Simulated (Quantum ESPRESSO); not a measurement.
**LiVS2: which magnetic order is lowest**

Wanted: the moments of LiVS2 and the energy of each order that was tried.

Main program and level: Quantum ESPRESSO 7.5; PBE with U = 3.2 eV on V d (ortho-atomic projectors); plane waves with GBRV 1.5 PBE potentials, no spin-orbit coupling.

**1. Set-up**

Symmetry: P-3m1, No. 164, trigonal system. Conventional cell: a = 3.380 Å, b = 3.380 Å, c = 6.138 Å, α = 90.00°, β = 90.00°, γ = 120.00°. Nearest to Li lie 6 S at 2.54 Å. V has 6 S at 2.43 Å nearest. S has 3 V at 2.43 Å and 3 Li at 2.54 Å nearest. Farther neighbours and most contacts between anions are not listed.

The cell comes from the Crystallography Open Database.

**2. Run 1 (ferro +)**

The signs are those of the starting moments on the seeded atoms, the atoms that are given a moment.

File pw.in:

```
&CONTROL
  calculation = 'scf'
  prefix = 'pwscf'
  outdir = './tmp'
  pseudo_dir = './pseudo'
  disk_io = 'nowf'
/
&SYSTEM
  ibrav = 0
  celldm(1) = 8
  nat = 4
  ntyp = 3
  ecutwfc = 40
  ecutrho = 280
  nbnd = 23
  occupations = 'smearing'
  smearing = 'fd'
  degauss = 0.00367493
  nspin = 2
  starting_magnetization(1) = 0
  starting_magnetization(2) = 0.1538
  starting_magnetization(3) = 0
/
&ELECTRONS
  conv_thr = 8d-09
  electron_maxstep = 150
  mixing_beta = 0.3
/
ATOMIC_SPECIES
Li      6.9400 li_pbe_v1.4.uspp.F.UPF
V      50.9415 v_pbe_v1.4.uspp.F.UPF
S      32.0600 s_pbe_v1.4.uspp.F.UPF
CELL_PARAMETERS alat
   0.7984801523841    0.0000000000000    0.0000000000000
  -0.3992400761920    0.6915040963793    0.0000000000000
   0.0000000000000    0.0000000000000    1.4499159906957
ATOMIC_POSITIONS crystal
Li      0.0000000000    0.0000000000    0.5000000000
V       0.0000000000    0.0000000000    0.0000000000
S       0.3333333333    0.6666666667    0.2350000000
S       0.6666666667    0.3333333333    0.7650000000
K_POINTS automatic
8 8 4 0 0 0
HUBBARD {ortho-atomic}
U V-3d 3.2000
```

The run is started by

```
$ OMP_NUM_THREADS=1 mpirun -n 4 pw.x -nk 4 -in pw.in > pw.out
```

The program printed:

```text
Program PWSCF v.7.5 starts
     [... lines left out ...]
     number of atoms/cell      =            4
     [... lines left out ...]
     number of electrons       =        28.00
     number of Kohn-Sham states=           23
     kinetic-energy cutoff     =      40.0000  Ry
     charge density cutoff     =     280.0000  Ry
     scf convergence threshold =      8.0E-09
     [... lines left out ...]
     12 Sym. Ops., with inversion, found
     [... lines left out ...]
     number of k points=    35  Fermi-Dirac smearing, width (Ry)=  0.0037
     [... lines left out ...]
     iteration #150     ecut=    40.00 Ry     beta= 0.30
     [... lines left out ...]
     estimated scf accuracy    <       0.00136233 Ry
     total magnetization       =     2.00 Bohr mag/cell
     absolute magnetization    =     2.80 Bohr mag/cell
     [... lines left out ...]
     convergence NOT achieved after 150 iterations: stopping
   JOB DONE.
[key lines of the parts left out:]
total energy              =    -207.86802719 Ry
```

Elapsed: 1.7 min, on 4 MPI ranks of AMD EPYC 7R43, shared host; peak memory 0.46 GiB.

Residual by cycle:

cycle, log10 residual and a bar from the least value:
```
        1        1.3 ##############################
       15       -2.1 
       28       -1.4 #######
       42       -1.8 ###
       55       -1.3 #######
       69       -0.6 #############
       82       -0.8 ###########
       96       -1.9 ##
      109       -0.9 ###########
      123       -0.4 ###############
      136       -1.7 ###
      150       -1.7 ###
```

The run stopped without converging, so none of its numbers is a property of the system.

After 150 cycles the residual stands at 0.019, against 0.036 at cycle 76 and a least value of 0.0052. The cap of 150 cycles in the input ended the loop.

**3. Run 2 (antiferro q=(0,1/2,0) +−)**

The cell is doubled to 8 atoms to hold this order. The wavevector q is in fractions of the reciprocal vectors of the crystal's primitive cell, as the cells of these inputs are built from it; moments change sign between cells as cos(2π q·R).

File pw.in:

```
&CONTROL
  calculation = 'scf'
  prefix = 'pwscf'
  outdir = './tmp'
  pseudo_dir = './pseudo'
  disk_io = 'nowf'
/
&SYSTEM
  ibrav = 0
  celldm(1) = 8
  nat = 8
  ntyp = 4
  ecutwfc = 40
  ecutrho = 280
  nbnd = 39
  occupations = 'smearing'
  smearing = 'fd'
  degauss = 0.00367493
  nspin = 2
  starting_magnetization(1) = 0
  starting_magnetization(2) = 0.1538
  starting_magnetization(3) = -0.1538
  starting_magnetization(4) = 0
/
&ELECTRONS
  conv_thr = 1.6d-08
  electron_maxstep = 150
  mixing_beta = 0.3
/
ATOMIC_SPECIES
Li      6.9400 li_pbe_v1.4.uspp.F.UPF
V1     50.9415 v_pbe_v1.4.uspp.F.UPF
V2     50.9415 v_pbe_v1.4.uspp.F.UPF
S      32.0600 s_pbe_v1.4.uspp.F.UPF
CELL_PARAMETERS alat
   0.7984801523841    0.0000000000000    0.0000000000000
  -0.7984801523841    1.3830081927586    0.0000000000000
   0.0000000000000    0.0000000000000    1.4499159906957
ATOMIC_POSITIONS crystal
Li      0.0000000000    0.0000000000    0.5000000000
Li      0.0000000000    0.5000000000    0.5000000000
V1      0.0000000000    0.0000000000    0.0000000000
V2      0.0000000000    0.5000000000    0.0000000000
S       0.3333333333    0.3333333334    0.2350000000
S       0.3333333333    0.8333333333    0.2350000000
S       0.6666666667    0.1666666666    0.7650000000
S       0.6666666667    0.6666666666    0.7650000000
K_POINTS automatic
8 4 4 0 0 0
HUBBARD {ortho-atomic}
U V1-3d 3.2000
U V2-3d 3.2000
```

The program printed:

```text
[banner, memory and clock lines left out]
Program PWSCF v.7.5 starts

     Message from routine setup:
     using ibrav=0 with symmetry is DISCOURAGED, use correct ibrav instead

     bravais-lattice index     =            0
     lattice parameter (alat)  =       8.0000  a.u.
     unit-cell volume          =     819.7882 (a.u.)^3
     number of atoms/cell      =            8
     number of atomic types    =            4
     number of electrons       =        56.00
     number of Kohn-Sham states=           39
     kinetic-energy cutoff     =      40.0000  Ry
     charge density cutoff     =     280.0000  Ry
     scf convergence threshold =      1.6E-08
     mixing beta               =       0.3000
     number of iterations used =            8  plain     mixing
     Exchange-correlation=  SLA  PW   PBX  PBC
                           (   1   4   3   4   0   0   0)
     Hubbard projectors: ortho-atomic
     Hubbard parameters of DFT+U (Dudarev formulation) in eV:
     U(V1-3d) =  3.2000
     U(V2-3d) =  3.2000

     Internal variables: lda_plus_u =T, lda_plus_u_kind = 0

     Internal variables: orbital_resolved =F, hub_pot_fix =F, apply_U = F

     celldm(1)=   8.000000  celldm(2)=   0.000000  celldm(3)=   0.000000
     celldm(4)=   0.000000  celldm(5)=   0.000000  celldm(6)=   0.000000

     crystal axes: (cart. coord. in units of alat)
               a(1) = (   0.798480   0.000000   0.000000 )
               a(2) = (  -0.798480   1.383008   0.000000 )
               a(3) = (   0.000000   0.000000   1.449916 )

     reciprocal axes: (cart. coord. in units 2 pi/alat)
               b(1) = (  1.252379  0.723062 -0.000000 )
               b(2) = (  0.000000  0.723062  0.000000 )
               b(3) = (  0.000000 -0.000000  0.689695 )

     PseudoPot. # 1 for Li read from file:
     li_pbe_v1.4.uspp.F.UPF
     Pseudo is Ultrasoft, Zval =  3.0

     PseudoPot. # 2 for V  read from file:
     v_pbe_v1.4.uspp.F.UPF
     Pseudo is Ultrasoft + core correction, Zval = 13.0

     PseudoPot. # 3 for V  read from file:
     v_pbe_v1.4.uspp.F.UPF
     Pseudo is Ultrasoft + core correction, Zval = 13.0

     PseudoPot. # 4 for S  read from file:
     s_pbe_v1.4.uspp.F.UPF
     Pseudo is Ultrasoft + core correction, Zval =  6.0

     atomic species   valence    mass     pseudopotential
     Li                3.00     6.94000     Li( 1.00)
     V1               13.00    50.94150     V ( 1.00)
     V2               13.00    50.94150     V ( 1.00)
     S                 6.00    32.06000     S ( 1.00)

     Starting magnetic structure
     atomic species   magnetization
     Li              0.000
     V1              0.154
     V2             -0.154
     S               0.000

      4 Sym. Ops., with inversion, found

   Cartesian axes

     site n.     atom                  positions (alat units)
         1        Li     tau(   1) = (   0.0000000   0.0000000   0.7249580  )
         2        Li     tau(   2) = (  -0.3992401   0.6915041   0.7249580  )
         3        V1     tau(   3) = (   0.0000000   0.0000000   0.0000000  )
         4        V2     tau(   4) = (  -0.3992401   0.6915041   0.0000000  )
         5        S      tau(   5) = (  -0.0000000   0.4610027   0.3407303  )
         6        S      tau(   6) = (  -0.3992401   1.1525068   0.3407303  )
         7        S      tau(   7) = (   0.3992401   0.2305014   1.1091857  )
         8        S      tau(   8) = (   0.0000000   0.9220055   1.1091857  )

     number of k points=    46  Fermi-Dirac smearing, width (Ry)=  0.0037
                       cart. coord. in units 2pi/alat
        k(    1) = (   0.0000000   0.0000000   0.0000000), wk =   0.0078125
        k(    2) = (   0.0000000   0.0000000   0.1724238), wk =   0.0156250
        k(    3) = (   0.0000000   0.0000000  -0.3448476), wk =   0.0078125
        k(    4) = (   0.0000000   0.1807654   0.0000000), wk =   0.0156250
        k(    5) = (   0.0000000   0.1807654   0.1724238), wk =   0.0156250
        [... 41 further k-points ...]

     Dense  grid:    64773 G-vectors     FFT dimensions: (  36,  72,  64)

     Smooth grid:    28039 G-vectors     FFT dimensions: (  25,  54,  48)

     Check: negative core charge=   -0.000001
     Generating pointlists ...
     new r_m :   0.2476 (alat units)  1.9804 (a.u.) for type    1
     new r_m :   0.2365 (alat units)  1.8917 (a.u.) for type    2
     new r_m :   0.2365 (alat units)  1.8917 (a.u.) for type    3
     new r_m :   0.2365 (alat units)  1.8917 (a.u.) for type    4

     Initial potential from superposition of free atoms

     starting charge      55.0959, renormalised to      56.0000

     negative rho (up, down):  1.109E-03 1.109E-03

     STARTING HUBBARD OCCUPATIONS:

     =================== HUBBARD OCCUPATIONS ===================
     ------------------------ ATOM    3 ------------------------
     Tr[ns(  3)] (up, down, total) =   3.00000  0.00000  3.00000
     Atomic magnetic moment for atom   3 =   3.00000
     [... lines left out ...]
     ------------------------ ATOM    4 ------------------------
     Tr[ns(  4)] (up, down, total) =   0.00000  3.00000  3.00000
     Atomic magnetic moment for atom   4 =  -3.00000
     [... lines left out ...]
     Number of occupied Hubbard levels =    6.0000

     Atomic wfc used for Hubbard projectors are orthogonalized

     Starting wfcs are   46 randomized atomic wfcs

     Self-consistent Calculation

     iteration #  1     ecut=    40.00 Ry     beta= 0.30
     Davidson diagonalization with overlap
     ethr =  1.00E-02,  avg # of iterations =  4.9

     =================== HUBBARD OCCUPATIONS ===================
     ------------------------ ATOM    3 ------------------------
     Tr[ns(  3)] (up, down, total) =   2.16660  0.46195  2.62856
     Atomic magnetic moment for atom   3 =   1.70465
     [... lines left out ...]
     ------------------------ ATOM    4 ------------------------
     Tr[ns(  4)] (up, down, total) =   0.46165  2.17152  2.63317
     Atomic magnetic moment for atom   4 =  -1.70986
     [... lines left out ...]
     Number of occupied Hubbard levels =    5.2617

     negative rho (up, down):  1.316E-03 1.315E-03

     total energy              =    -414.82816860 Ry
     estimated scf accuracy    <       2.97050661 Ry

     total magnetization       =    -0.01 Bohr mag/cell
     absolute magnetization    =     3.51 Bohr mag/cell

     iteration #  2     ecut=    40.00 Ry     beta= 0.30
     Davidson diagonalization with overlap
     ethr =  5.30E-03,  avg # of iterations =  2.9

     negative rho (up, down):  1.185E-03 1.185E-03

     total energy              =    -415.26130559 Ry
     estimated scf accuracy    <       3.33796932 Ry

     total magnetization       =     0.01 Bohr mag/cell
     absolute magnetization    =     5.70 Bohr mag/cell

     [... further iterations left out ...]

     iteration # 31     ecut=    40.00 Ry     beta= 0.30
     Davidson diagonalization with overlap
     ethr =  1.31E-10,  avg # of iterations =  2.4

     negative rho (up, down):  1.362E-03 1.362E-03

     total energy              =    -415.78539873 Ry
     estimated scf accuracy    <       0.00000008 Ry

     total magnetization       =     0.00 Bohr mag/cell
     absolute magnetization    =     4.42 Bohr mag/cell

     iteration # 32     ecut=    40.00 Ry     beta= 0.30
     Davidson diagonalization with overlap
     ethr =  1.31E-10,  avg # of iterations =  2.2

     negative rho (up, down):  1.362E-03 1.362E-03

     Magnetic moment per site  (integrated on atomic sphere of radius R)
     atom   1 (R=0.248)  charge=  2.3690  magn= -0.0009
     atom   2 (R=0.248)  charge=  2.3690  magn=  0.0009
     atom   3 (R=0.236)  charge= 10.7739  magn=  1.7275
     atom   4 (R=0.236)  charge= 10.7738  magn= -1.7275
     atom   5 (R=0.236)  charge=  4.2651  magn=  0.0221
     atom   6 (R=0.236)  charge=  4.2651  magn= -0.0221
     atom   7 (R=0.236)  charge=  4.2651  magn= -0.0221
     atom   8 (R=0.236)  charge=  4.2651  magn=  0.0221

     End of self-consistent calculation

     =================== HUBBARD OCCUPATIONS ===================
     ------------------------ ATOM    3 ------------------------
     Tr[ns(  3)] (up, down, total) =   2.83107  0.78140  3.61247
     Atomic magnetic moment for atom   3 =   2.04967
     [... lines left out ...]
     ------------------------ ATOM    4 ------------------------
     Tr[ns(  4)] (up, down, total) =   0.78138  2.83103  3.61241
     Atomic magnetic moment for atom   4 =  -2.04965
     [... lines left out ...]
     Number of occupied Hubbard levels =    7.2249

     [... lines left out ...]
     the Fermi energy is     8.7676 ev

!    total energy              =    -415.78539924 Ry
     estimated scf accuracy    <       0.00000001 Ry
     smearing contrib. (-TS)   =      -0.00000338 Ry
     internal energy E=F+TS    =    -415.78539587 Ry

     The total energy is F=E-TS. E is the sum of the following terms:
     one-electron contribution =    -210.86453184 Ry
     hartree contribution      =     123.38736418 Ry
     xc contribution           =     -80.43506082 Ry
     ewald contribution        =    -248.17229639 Ry
     Hubbard energy            =       0.29912901 Ry

     total magnetization       =     0.00 Bohr mag/cell
     absolute magnetization    =     4.42 Bohr mag/cell

     convergence has been achieved in  32 iterations
```

The job ended after 2.2 min (4 MPI ranks; peak memory 0.91 GiB).

Spin moment in the atom's sphere by atom:

| atom | spin moment in the atom's sphere (μB) |
| --- | --- |
| Li1 | 0.00 |
| Li2 | 0.00 |
| V3 | 1.73 |
| V4 | -1.73 |
| S5 | 0.02 |
| S6 | -0.02 |
| S7 | -0.02 |
| S8 | 0.02 |

Numbers from this step:

| Quantity | Value |
| --- | --- |
| smearing term TS | 4.60e-5 eV |
| magnetization | 0 μB |
| absolute magnetization | 4.418 μB |
| final state | antiferromagnetic |

[end of part 1 of 2]

[Logs and program files are shortened in this print: banners, set-up blocks, solver, clock and traceback lines can be left out without a mark of their own.]

[Logs are printed without paths, hosts, clocks, repeated set-up lines and the standing remarks that a program may print on its own settings, such as how far it seeks lower states.]

[Hosts, paths, dates, database ids (printed as entryN), source tags and the programs' standing remarks are cut or masked in the printed files.]

[Where a cell is said to come from a database of computed structures, the database is the Materials Project.]
